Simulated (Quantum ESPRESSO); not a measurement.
Consider AlCl3 (C2/m).

```cif
data_structure
_symmetry_space_group_name_H-M 'P 1'
_symmetry_Int_Tables_number 1
_cell_length_a 5.9100
_cell_length_b 5.9100
_cell_length_c 6.1480
_cell_angle_alpha 99.015
_cell_angle_beta 99.015
_cell_angle_gamma 119.955
_cell_volume 176.69
loop_
_atom_site_label
_atom_site_type_symbol
_atom_site_fract_x
_atom_site_fract_y
_atom_site_fract_z
_atom_site_occupancy
Cl1 Cl 0.78530 0.78530 0.77370 1
Cl2 Cl 0.21470 0.21470 0.22630 1
Cl3 Cl 0.42689 0.06951 0.77520 1
Cl4 Cl 0.93049 0.57311 0.22480 1
Cl5 Cl 0.57311 0.93049 0.22480 1
Cl6 Cl 0.06951 0.42689 0.77520 1
Al7 Al 0.16620 0.83380 0.00000 1
Al8 Al 0.83380 0.16620 0.00000 1
```

Absorber: atom 1, with 2 Al at 2.31 Å (bent, 95°, site symmetry m). Method: Quantum ESPRESSO XSpectra, LDA, full core hole (charged cell), 8-atom cell with 5.9 Å between holes, 5×5×4 k points, dipole transitions, Lorentzian half width 0.32 eV up to 4 eV, rising linearly to 2.5 eV at 25 eV (counted from xe0, 2.2 eV below the zero used here).

**Question.** Where do the maxima of the Cl K edge fall?

Main maxima up to 24 eV above the zero (height): 0.5 eV (1.83), 4.1 eV (1.46), 6.0 eV (1.41) and 17.1 eV (1.05). A K edge sees empty p states on the absorber. The total-energy difference plus the lowest empty eigenvalue puts the zero at 2828.16 eV. One term is added: -17.80 eV, since the hole is spin-paired here and a spin-polarised one costs that much less in the free atom (computed apart). The photon energy is then 2810.36 eV. The functional and the charged cell's background leave an error in such absolute values: in the free atom LDA prices this hole 9.7 eV below PBE (computed apart), and PBE is itself good to a few eV.

The Cl K spectrum (energy from the lowest empty level; intensity scaled to a mean of 1 over the first 20 eV; the points at xe0, where the cut of filled states can leave a spike, are interpolated; polarised curves are means over the symmetry-equivalent atoms):

```csv
E (eV),isotropic,ε ∥ x,ε ∥ y,ε ∥ z
-2.0,0.06,0.04,0.10,0.05
-1.4,0.10,0.05,0.17,0.07
-0.8,0.18,0.08,0.35,0.12
-0.2,0.55,0.19,1.18,0.27
0.4,1.79,0.63,3.70,1.05
1.0,0.87,0.55,1.08,0.96
1.6,0.34,0.25,0.41,0.36
2.2,0.48,0.46,0.42,0.55
2.8,0.93,0.92,0.83,1.03
3.4,1.37,1.18,1.38,1.54
4.0,1.46,1.15,1.58,1.65
4.6,1.42,1.25,1.53,1.49
5.2,1.36,1.28,1.49,1.33
5.8,1.40,1.36,1.54,1.31
6.4,1.38,1.43,1.47,1.25
7.0,1.26,1.36,1.27,1.16
7.6,1.11,1.18,1.10,1.06
8.2,0.93,0.93,0.93,0.94
8.8,0.80,0.75,0.81,0.82
9.4,0.73,0.69,0.77,0.73
10.0,0.71,0.69,0.75,0.69
10.6,0.71,0.71,0.74,0.68
11.2,0.72,0.73,0.74,0.70
11.8,0.75,0.76,0.76,0.74
12.4,0.80,0.80,0.79,0.80
13.0,0.84,0.84,0.82,0.86
13.6,0.88,0.88,0.86,0.92
14.2,0.93,0.90,0.90,0.97
14.8,0.97,0.93,0.96,1.01
15.4,1.00,0.96,1.00,1.04
16.0,1.03,0.99,1.03,1.07
16.6,1.05,1.01,1.05,1.08
17.2,1.05,1.02,1.06,1.07
17.8,1.04,1.02,1.05,1.05
18.4,1.02,1.01,1.03,1.01
19.0,0.99,0.99,1.01,0.97
19.6,0.97,0.98,0.99,0.94
20.2,0.95,0.96,0.96,0.92
20.8,0.93,0.95,0.94,0.90
21.4,0.92,0.94,0.91,0.89
22.0,0.90,0.93,0.88,0.88
22.6,0.89,0.92,0.86,0.88
23.2,0.87,0.91,0.84,0.87
23.8,0.86,0.90,0.82,0.86
24.4,0.85,0.89,0.80,0.86
25.0,0.84,0.89,0.78,0.86
25.6,0.84,0.89,0.77,0.86
26.2,0.84,0.90,0.76,0.87
26.8,0.85,0.91,0.75,0.88
27.4,0.85,0.92,0.75,0.88
28.0,0.85,0.93,0.75,0.89
28.6,0.86,0.93,0.75,0.89
29.2,0.87,0.94,0.76,0.90
29.8,0.87,0.94,0.78,0.90
30.4,0.88,0.95,0.80,0.91
31.0,0.90,0.95,0.82,0.91
31.6,0.91,0.96,0.85,0.92
```

The crystal has 2 inequivalent Cl sites and not all are shown here, while a measurement adds them all. The holes are only 5.9 Å apart, so the shape is probably not converged with cell size; no larger cell was run here. The structure is a published determination, not relaxed.

What the underlying runs cost (LDA, AlCl3, 8 atoms, cutoff 51 Ry), on shared hosts:

| program | run | k-mesh | core hole | hardware | wall time |
| --- | --- | --- | --- | --- | --- |
| Quantum ESPRESSO's pw.x | SCF | 6×6×5 | – | 4 MPI ranks of Intel Xeon 6975P-C (Granite Rapids) | 53 s |
| Quantum ESPRESSO's pw.x | SCF | 4×4×3 | FCH | 4 MPI ranks of Intel Xeon 6975P-C (Granite Rapids) | 12 s |
| Quantum ESPRESSO's xspectra.x | a stored spectrum broadened anew | 5×5×4 | FCH | 1 thread of Intel Xeon 6975P-C (Granite Rapids) | 4.6 s |

Each time is that of one step. Some steps read the files of earlier runs, which need not all be listed here.

[Banner, clock and machine lines of the logs are left out without a mark of their own.]

[Logs are printed without paths, hosts, clocks, repeated set-up lines and the standing remarks that a program may print on its own settings, such as how far it seeks lower states.]

[Hosts, paths, dates, database ids (printed as entryN), source tags and the programs' standing remarks are cut or masked in the printed files.]

[Lists of maxima count a maximum above −3 eV only where it reaches 4 % of the highest in the window and stands out from its surroundings by 2 % of it (1.5 % where it reaches 55 %); shoulders and weaker maxima are passed over, and of the rest the first, up to two pre-edge ones and the few strongest are named.]

[This study's Quantum ESPRESSO runs used version 7.5.]
